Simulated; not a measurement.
# Ca_Al-Bi_N in AlN (P6_3mc): charge-transition levels and formation energies

Charge states of Ca_Al-Bi_N in AlN (P6_3mc), set against the band edges. Model: a cell of 72 host atoms with 1 Al and 1 N taken out and 1 Ca and 1 Bi put in.

Calculated with an electronic-structure code; place-levels on r2SCAN runs: charge-transition levels and formation energies with image-charge correction and potential alignment at the atomic sites; PAW set soft_1.

## 1. The structure

The cell holds 72 atoms: 35 Al, 35 N, 1 Bi and 1 Ca. Its edges and angles: a = 9.320 Å, b = 9.320 Å, c = 9.956 Å, α = 90.0°, β = 90.0°, γ = 120.0°. It derives from AlN (space group P6_3mc). Nearest the centre at fractional (0.333, 0.500, 0.470): Ca34 at 0.94 Å, Bi11 at 0.94 Å, Al9 at 2.37 Å, N40 at 2.37 Å, Al2 at 2.39 Å, N43 at 2.39 Å, N35 at 2.39 Å, Al10 at 2.39 Å.

Structure file:

```xyz
72
Lattice="9.3196 0.0000 0.0000 -4.6598 8.0710 0.0000 0.0000 0.0000 9.9565" Properties=species:S:1:pos:R:3 pbc="T T T"
Al    1.5533    0.8968    2.4852
Al    0.0000    1.7936    4.9743
N     1.5533    0.8968    4.3848
N     0.0000    1.7936    1.8957
Al    1.5533    0.8968    7.4634
Al    0.0000    1.7936    9.9525
N     1.5533    0.8968    9.3631
N     0.0000    1.7936    6.8739
Al    0.0000    3.5871    2.4852
Al   -1.5533    4.4839    4.9743
Bi    0.0000    3.5871    4.3848
N    -1.5533    4.4839    1.8957
Al    0.0000    3.5871    7.4634
Al   -1.5533    4.4839    9.9525
N     0.0000    3.5871    9.3631
N    -1.5533    4.4839    6.8739
Al   -1.5533    6.2774    2.4852
Al   -3.1065    7.1742    4.9743
N    -1.5533    6.2774    4.3848
N    -3.1065    7.1742    1.8957
Al   -1.5533    6.2774    7.4634
Al   -3.1065    7.1742    9.9525
N    -1.5533    6.2774    9.3631
N    -3.1065    7.1742    6.8739
Al    4.6598    0.8968    2.4852
Al    3.1065    1.7936    4.9743
N     4.6598    0.8968    4.3848
N     3.1065    1.7936    1.8957
Al    4.6598    0.8968    7.4634
Al    3.1065    1.7936    9.9525
N     4.6598    0.8968    9.3631
N     3.1065    1.7936    6.8739
Al    3.1065    3.5871    2.4852
Ca    1.5533    4.4839    4.9743
N     3.1065    3.5871    4.3848
N     1.5533    4.4839    1.8957
Al    3.1065    3.5871    7.4634
Al    1.5533    4.4839    9.9525
N     3.1065    3.5871    9.3631
N     1.5533    4.4839    6.8739
Al    1.5533    6.2774    2.4852
Al    0.0000    7.1742    4.9743
N     1.5533    6.2774    4.3848
N     0.0000    7.1742    1.8957
Al    1.5533    6.2774    7.4634
Al    0.0000    7.1742    9.9525
N     1.5533    6.2774    9.3631
N     0.0000    7.1742    6.8739
Al    7.7663    0.8968    2.4852
Al    6.2130    1.7936    4.9743
N     7.7663    0.8968    4.3848
N     6.2130    1.7936    1.8957
Al    7.7663    0.8968    7.4634
Al    6.2130    1.7936    9.9525
N     7.7663    0.8968    9.3631
N     6.2130    1.7936    6.8739
Al    6.2130    3.5871    2.4852
Al    4.6598    4.4839    4.9743
N     6.2130    3.5871    4.3848
N     4.6598    4.4839    1.8957
Al    6.2130    3.5871    7.4634
Al    4.6598    4.4839    9.9525
N     6.2130    3.5871    9.3631
N     4.6598    4.4839    6.8739
Al    4.6598    6.2774    2.4852
Al    3.1065    7.1742    4.9743
N     4.6598    6.2774    4.3848
N     3.1065    7.1742    1.8957
Al    4.6598    6.2774    7.4634
Al    3.1065    7.1742    9.9525
N     4.6598    6.2774    9.3631
N     3.1065    7.1742    6.8739
```

Known beforehand: the electronic dielectric constant, (4.49, 4.49, 4.72), and the static one, (8.15, 8.15, 9.65), computed on the host (DFPT, PBEsol, on the r2SCAN cell), and a cell off the functional's own equilibrium shifts the ionic part.

The cell's shortest repeat is 9.3 Å.

## 2. The runs of each charge state

Levels follow from differences of total energies between charge states, each relaxed by itself.

Each atom starts 0.05 Å or so off its site in a random direction: a symmetric start keeps its symmetry, and would miss off-centre moves and Jahn–Teller distortions. Forces are taken at one point at (¼, ¼, ¼). The cell holds 2 electrons more than the neutral one, with a uniform background that keeps it neutral on the whole. The electron count is odd, so at least one spin is unpaired; this run locks the moment at 1 μB.

The sampling was tested on the host first: at the k-points planned (1x1x1 shifted 0.25 0.25 0.25) its energy lies -0.014 eV an atom from the dense-mesh value, under the bound of 0.02 eV set for this test; that bounds the host's error, not the defect's.

One of the inputs; charge, spin and start change from state to state.

qm2_M1.relax/input.yaml reads:

```yaml
crystal:
  lattice:
    - [3.10652185, 3.0e-08, 0.0]
    - [-1.55326095, 2.69032682, 0.0]
    - [0.0, 0.0, 4.97823886]
  atoms:
    - { symbol: Al, position: [0.66666667, 0.33333333, 0.49920333] }
    - { symbol: Al, position: [0.33333333, 0.66666667, 0.99920333] }
    - { symbol: "N", position: [0.66666667, 0.33333333, 0.88079667] }
    - { symbol: "N", position: [0.33333333, 0.66666667, 0.38079667] }
  supercell: [3, 3, 2]
  defects:
    - { substitution: { at: 33, symbol: Ca } }
    - { substitution: { at: 10, symbol: Bi } }
total_charge: -2
basis:
  ecutwfc: 500
  xc_grid: 2
hamiltonian:
  xc: r2scan
  pseudopotentials: { kind: paw, paw: { folder: soft_1 } }
kpoints:
  mp_grid: { grid: [1, 1, 1], shift: [0.25, 0.25, 0.25] }
magnetization:
  spin_polarized: true
  initial_magnetization: 1
  spin_locking: { lock_magnetization: hard }
scf:
  occupations: { method: fixed }
  max_iter: 60
output:
  forces: true
  charged_corrections:
    epsilon: [4.49, 4.49, 4.72]
    static_epsilon: [8.15, 8.15, 9.65]
    defect_position: [0.333333, 0.5, 0.47]
relax:
  f_tol: 0.02
  max_steps: 80
  random_displacement: { amplitude: 0.05, seed: 9303 }
checkpoint:
  write: "../qm2_M1.relax.run"
  compress: false
  write_wavefunctions: true
  write_every: 100000
```

The run is started by

```
dft run input.yaml --threads 4 --pin off --max-ram 7536MiB --backend cpu --events-out ev --progress --plain --runs-dir out
```

Defect states can disperse in a cell of this size, so the energy is taken again at a 2×2×2 shifted mesh, on the relaxed structure.

The run of this state that the levels use, under r2SCAN:

qm2_M1.point/input.yaml reads:

```yaml
crystal:
  checkpoint: "../qm2_M1.relax.run"
  host: checkpoint
total_charge: -2
basis:
  ecutwfc: 500
  xc_grid: 2
hamiltonian:
  xc: r2scan
  pseudopotentials: { kind: paw, paw: { folder: soft_1 } }
kpoints:
  mp_grid: { grid: [2, 2, 2], shift: [0.5, 0.5, 0.5] }
magnetization:
  spin_polarized: true
  initial_magnetization: 1
  spin_locking: { lock_magnetization: hard }
scf:
  occupations: { method: fermi_dirac, width: 0.01 }
  max_iter: 60
output:
  forces: true
  eigenvalues: true
  charged_corrections:
    epsilon: [4.49, 4.49, 4.72]
    static_epsilon: [8.15, 8.15, 9.65]
    defect_position: [0.333333, 0.5, 0.47]
  eigenstates: { localisation: true }
  populations: true
  efg: {}
checkpoint:
  read: "../qm2_M1.relax.run"
  write: "../qm2_M1.point.run"
  compress: false
  write_wavefunctions: false
  write_every: 100000
```

Relaxations under r2SCAN at one point at (¼, ¼, ¼); times on 4 threads of Arm Neoverse V1, shared host:

| charge | moment (μB) | occupations | outcome | steps | largest displacement against the far atoms (Å) | time |
| --- | --- | --- | --- | --- | --- | --- |
| −2 | 1 | fixed | converged | 11 | 1.14 | 6 min |
| −1 | 0 | fixed | converged | 11 | 1.14 | 2.5 min |
| 0 | 1 | fixed | converged | 11 | 1.10 | 6.1 min |
| +1 | 0 | fixed | converged | 18 | 1.23 | 3.9 min |
| +1 | 2 | fixed | converged | 14 | 1.19 | 8 min |

Single points under r2SCAN at a 2×2×2 shifted mesh; times on 4 threads of Arm Neoverse V1, shared host:

| charge | moment (μB) | occupations | outcome | time |
| --- | --- | --- | --- | --- |
| −2 | 1 | fermi-dirac | converged | 3.4 min |
| −1 | 0 | fermi-dirac | converged | 85 s |
| 0 | 1 | fermi-dirac | converged | 3.8 min |
| +1 | 0 | fermi-dirac | converged | 89 s |
| +1 | 2 | fermi-dirac | converged | 4.3 min |

Distances (Å) from the ideal centre to the nearest atoms after relaxation with r2SCAN:

| charge | moment (μB) | 1. | 2. | 3. | 4. | 5. | 6. |
| --- | --- | --- | --- | --- | --- | --- | --- |
| −2 | 1 | Bi 0.59 | Ca 2.04 | Al 2.61 | N 2.73 | N 2.78 | Al 2.79 |
| −1 | 0 | Bi 0.59 | Ca 2.04 | Al 2.59 | Al 2.60 | N 2.73 | N 2.73 |
| 0 | 1 | Bi 0.71 | Ca 2.01 | Al 2.61 | N 2.63 | Al 2.64 | N 2.70 |
| +1 | 0 | Bi 0.66 | Ca 2.13 | N 2.38 | Al 2.61 | Al 2.61 | N 2.74 |
| +1 | 2 | Bi 0.65 | Ca 2.09 | N 2.60 | Al 2.61 | Al 2.64 | N 2.72 |

## 3. Placing the levels, r2SCAN

A charged cell interacts with its images and the background, and its potential has another zero than the host's. place-levels removes the first by a point-charge model, screened by the static dielectric constant since the ions have relaxed around the charge, and the second by comparing potentials at atoms far from the defect.

The host is a run of the defect-free crystal in the same cutoffs, grids and k-points, so that basis and sampling errors cancel in part in the differences. The host is run in a cell of 8 atoms on a matching mesh. Its band edges are searched through the zone by a band path, so the gap is smaller than, or equal to, that on the mesh. Chemical potentials are energies per atom of Al (fcc), Ca (fcc), N (N2 molecule) and Bi (A7 rhombohedral), run with the same functional and cutoff.

levels.point.yaml reads:

```yaml
host:
  run: host.point.run
states: [qm2_M1.point.run, qm1.point.run, q0_M1.point.run, qp1.point.run, qp1_M2.point.run]
geometry_from:
  qm2_M1.point.run: qm2_M1.relax.run
  qm1.point.run: qm1.relax.run
  q0_M1.point.run: q0_M1.relax.run
  qp1.point.run: qp1.relax.run
  qp1_M2.point.run: qp1_M2.relax.run
  host.point.run: host.relax.run
chemical_potentials:
  Al:
    energy: -540.418346
    dataset: <sha256 of the dataset>
  Ca:
    energy: -1821.671293
    dataset: <sha256 of the dataset>
  "N":
    energy: -384.814403
    dataset: "<sha256 of the dataset>"
  Bi:
    energy: -12413.333252
    dataset: "<sha256 of the dataset>"
epsilon: [4.49, 4.49, 4.72]
static_epsilon: [8.15, 8.15, 9.65]
vertical:
  - { from: qm2_M1.point.run, to: qm2_M1.point_neutral.run }
  - { from: qm1.point.run, to: qm1.point_neutral.run }
  - { from: qp1.point.run, to: qp1.point_neutral.run }
  - { from: qp1_M2.point.run, to: qp1_M2.point_neutral.run }
```

The run is started by

```
dft place-levels levels.point.yaml -- --threads 4 --pin off --max-ram 7536MiB
```

Numbers of over 12 decimals in the logs are rounded to 6 here.

Output:

```text
[... repeated set-up lines and file paths are left out, and long positions are rounded to six places ...]
(+1/0) 1.703 eV above the valence edge, 3.175 eV under the conduction edge
(0/-1) 2.764 eV above the valence edge, 2.114 eV under the conduction edge
(-1/-2) 5.184 eV above the valence edge, in the conduction band
formation energy of charge +1: +12.208 eV with the Fermi level at the valence edge
formation energy of charge 0: +13.911 eV with the Fermi level at the valence edge
formation energy of charge -1: +16.675 eV with the Fermi level at the valence edge
formation energy of charge -2: +21.859 eV with the Fermi level at the valence edge
vertical -2 to 0: no energy, since no alignment is typed
  the change from vertical[0].from (qm2_M1.point.run) to vertical[0].to (qm2_M1.point_neutral.run): by its potential at epsilon [4.49, 4.49, 4.72] it stands at 0.076 0.298 0.486, with an rms radius of about 3.3 Å (1.9 2.7 0.6 Å across the planes of the cell's [...]
vertical -1 to 0: no energy, since no alignment is typed
  the change from vertical[1].from (qm1.point.run) to vertical[1].to (qm1.point_neutral.run): by its potential at epsilon [4.49, 4.49, 4.72] it stands at 0.305 0.479 0.449, with an rms radius of about 2.0 Å (1.8 0.9 0.0 Å across the planes of the cell's [...]
vertical +1 to 0: no energy, since no alignment is typed
  the change from vertical[2].from (qp1.point.run) to vertical[2].to (qp1.point_neutral.run): by its potential at epsilon [4.49, 4.49, 4.72] it stands at 0.310 0.480 0.442, with an rms radius of about 1.9 Å (1.8 0.7 0.0 Å across the planes of the cell's [...]
vertical +1 to 0: no energy, since no alignment is typed
  the change from vertical[3].from (qp1_M2.point.run) to vertical[3].to (qp1_M2.point_neutral.run): by its potential at epsilon [4.49, 4.49, 4.72] it stands at 0.277 0.484 0.393, with an rms radius of about 2.3 Å (1.0 0.7 1.9 Å across the planes of the cell's [...]
  edges by r2scan, gap 4.878 eV; the host is sampled to repeats of 18.64 Å
  the defect's cells are sampled to repeats of 18.64 Å, like sampling
  charge +1: -46729.9934 eV with its correction of +0.843 eV, at epsilon [8.15, 8.15, 9.65], aligned at sites: +0.5801 eV, mean over 32 atomic sites at or beyond 4.66 Å from the defect at [0.3333, 0.5000, 0.4700], with +0.032546 for the charge's moments and [...]
  charge 0: +0.000 eV for its dipole among its images, +0.191 omitted
  charge -1: -46711.6902 eV with its correction of -0.366 eV, at epsilon [8.15, 8.15, 9.65], aligned at sites: +0.6284 eV, mean over 32 atomic sites at or beyond 4.66 Å from the defect at [0.3333, 0.5000, 0.4700], with +0.000021 for the charge's moments and [...]
  charge -2: -46699.5880 eV with its correction of -0.270 eV, at epsilon [8.15, 8.15, 9.65], aligned at sites: +0.6605 eV, mean over 32 atomic sites at or beyond 4.66 Å from the defect at [0.3333, 0.5000, 0.4700], with +0.000018 for the charge's moments and [...]
  charge +1: states[3] (qp1.point.run) stands 0.087 eV higher, with a moment of 0.00 μB against 2.00
  of states[4] (qp1_M2.point.run): it parts from the run at its places by a charge that spreads by about 1.9 Å along one vector (1.7 Å or more is wide), by its potential at epsilon [4.49, 4.49, 4.72], taken for that of held ions (one typed too small widens [...]
  of states[2] (q0_M1.point.run): the far atoms show a dipole or second moment of the defect's charge, for which the correction takes or leaves out 0.191 eV: further moments aren't read, and the relaxed atoms' own pattern can pass for one, so compare a larger [...]
  of states[1] (qm1.point.run): it parts from the run at its places by a charge that spreads by about 1.8 Å along one vector (1.4 Å or more is wide), by its potential at epsilon [4.49, 4.49, 4.72], taken for that of held ions (one typed too small widens it), [...]
  of states[0] (qm2_M1.point.run): it parts from the run at its places by a charge that spreads by about 2.7 Å along one vector (1.4 Å or more is wide), by its potential at epsilon [4.49, 4.49, 4.72], taken for that of held ions (one typed too small widens [...]
  of states[3] (qp1.point.run): it parts from the run at its places by a charge that spreads by about 1.8 Å along one vector (1.4 Å or more is wide), by its potential at epsilon [4.49, 4.49, 4.72], taken for that of held ions (one typed too small widens it), [...]
  of vertical[0].from (qm2_M1.point.run): stability_check_not_made; [...]
  of vertical[0].to (qm2_M1.point_neutral.run): stability_check_not_made
  of vertical[1].from (qm1.point.run): it parts from the run at its places by a charge that spreads by about 1.8 Å along one vector (1.4 Å or more is wide), by its potential at epsilon [4.49, 4.49, 4.72], taken for that of held ions (one typed too small [...]
  of vertical[1].to (qm1.point_neutral.run): stability_check_not_made
  of vertical[2].from (qp1.point.run): it parts from the run at its places by a charge that spreads by about 1.8 Å along one vector (1.4 Å or more is wide), by its potential at epsilon [4.49, 4.49, 4.72], taken for that of held ions (one typed too small [...]
  of vertical[2].to (qp1.point_neutral.run): stability_check_not_made
  of vertical[3].from (qp1_M2.point.run): stability_check_not_made; [...]
  of vertical[3].to (qp1_M2.point_neutral.run): it set out from the moments of a save, which an earlier run chose (saved_moments_taken); stability_check_not_made
```

It took 0.66 s on 4 threads of Arm Neoverse V1, shared host.

Levels between the charges placed, in eV above the valence top:

|  | gap (eV) | (+1/0) | (0/−1) | (−1/−2) |
| --- | --- | --- | --- | --- |
| r2SCAN | 4.88 | 1.70 | 2.76 | 5.18 |

Corrections by state:

| charge | moment (μB) | image terms and alignment (eV) | band filling (eV) | ε used | over the lowest of its charge, as the program ranks them, band filling apart (eV) |
| --- | --- | --- | --- | --- | --- |
| +1 | 2.0 | 0.843 | - | principal values (8.15, 8.15, 9.65) | 0.000 |
| 0 | 1.0 | 0.000 | - | - | 0.000 |
| −1 | 0.0 | -0.366 | - | principal values (8.15, 8.15, 9.65) | 0.000 |
| −2 | 1.0 | -0.270 | - | principal values (8.15, 8.15, 9.65) | 0.000 |
| +1 | 0.0 | 0.864 | - | principal values (8.15, 8.15, 9.65) | 0.087 |

The charged structures listed were also run neutral, and place-levels reads from each pair, by the potential or the spins, how wide the charge is by which they differ; that can be the carrier of either run.

| charge | rms radius (Å) | spread where it is widest against the cell (Å) | wide from (Å) | reading |
| --- | --- | --- | --- | --- |
| +1 | 2.3 | 1.92 | 1.72 | wide |
| −1 | 2.0 | 1.77 | 1.40 | wide |
| −2 | 3.3 | 2.71 | 1.40 | wide |

The neutral runs of these pairs need not share the spin of the lowest neutral state, and very wide values only mean spread over the cell.

From the program's caveats on the states, each cut to its opening words:

- charge +1 (2 μB): it parts from the run at its places by a charge that spreads by about 1.9 Å along one vector (1.7 Å or more is wide), by its potential at epsilon [4.49, 4.49, [...]
- charge +1 (2 μB): the far atoms show a dipole or second moment of the defect's charge, for which the correction takes or leaves out 0.194 eV: further moments aren't read, and [...]
- charge +1 (2 μB), 0 (1 μB), −2 (1 μB): flagged: stability check not made
- charge 0 (1 μB): the far atoms show a dipole or second moment of the defect's charge, for which the correction takes or leaves out 0.191 eV: further moments aren't read, and [...]
- charge −1, +1: it parts from the run at its places by a charge that spreads by about 1.8 Å along one vector (1.4 Å or more is wide), by its potential at epsilon [4.49, 4.49, [...]
- charge −1: the far atoms show a dipole or second moment of the defect's charge, for which the correction takes or leaves out 0.153 eV: further moments aren't read, and [...]
- charge −2 (1 μB): it parts from the run at its places by a charge that spreads by about 2.7 Å along one vector (1.4 Å or more is wide), by its potential at epsilon [4.49, 4.49, [...]
- charge −2 (1 μB): its alignment with the host at atomic sites is doubtful: the mean over the far sites moves by +0.0500 eV from their farther parts to their nearer, more than [...]
- charge −2 (1 μB): the far atoms show a dipole or second moment of the defect's charge, for which the correction takes or leaves out 0.139 eV: further moments aren't read, and [...]
- charge +1: the far atoms show a dipole or second moment of the defect's charge, for which the correction takes or leaves out 0.174 eV: further moments aren't read, and [...]

The host's formation energy from the elements is -1.627 eV per atom; it sets how far the chemical potentials can move.

Limit set by the element alone; other compounds of these elements are not counted. Chemical potentials from the elements' reference states: Al 0.00 eV, N -3.25 eV, Ca 0.00 eV, Bi 0.00 eV. Formation energies (Al-rich), with the Fermi level at the valence top and at the conduction bottom (gap 4.88 eV):

| charge | at valence top (eV) | at conduction bottom (eV) | correction included (eV) |
| --- | --- | --- | --- |
| +1 | 8.95 | 13.83 | 0.84 |
| 0 | 10.66 | 10.66 | 0.00 |
| −1 | 13.42 | 8.54 | -0.37 |
| −2 | 18.61 | 8.85 | -0.27 |

```tsv
Fermi level (eV)	lowest formation energy (eV)
0.00	8.95
0.44	9.40
0.89	9.84
1.33	10.28
1.77	10.66
2.22	10.66
2.66	10.66
3.11	10.32
3.55	9.87
3.99	9.43
4.43	8.99
4.88	8.54
```

(Part 1 of 2 ends here.)

[Logs are printed without paths, hosts, clocks, repeated set-up lines and the standing remarks that a program may print on its own settings, such as how far it seeks lower states.]

[Hosts, paths, dates, database ids (printed as entryN), source tags and the programs' standing remarks are cut or masked in the printed files.]

[Where a table of states has a column of steps, it counts the stored structures, which are thinned; the runs took as many ionic steps or more.]

[A defect's name tells the site on which it was built; relaxed atoms can leave that site.]

[For some hosts the program warned that the k-mesh of the response run may be too coarse for force constants and the static dielectric constant; such warnings are not shown here.]
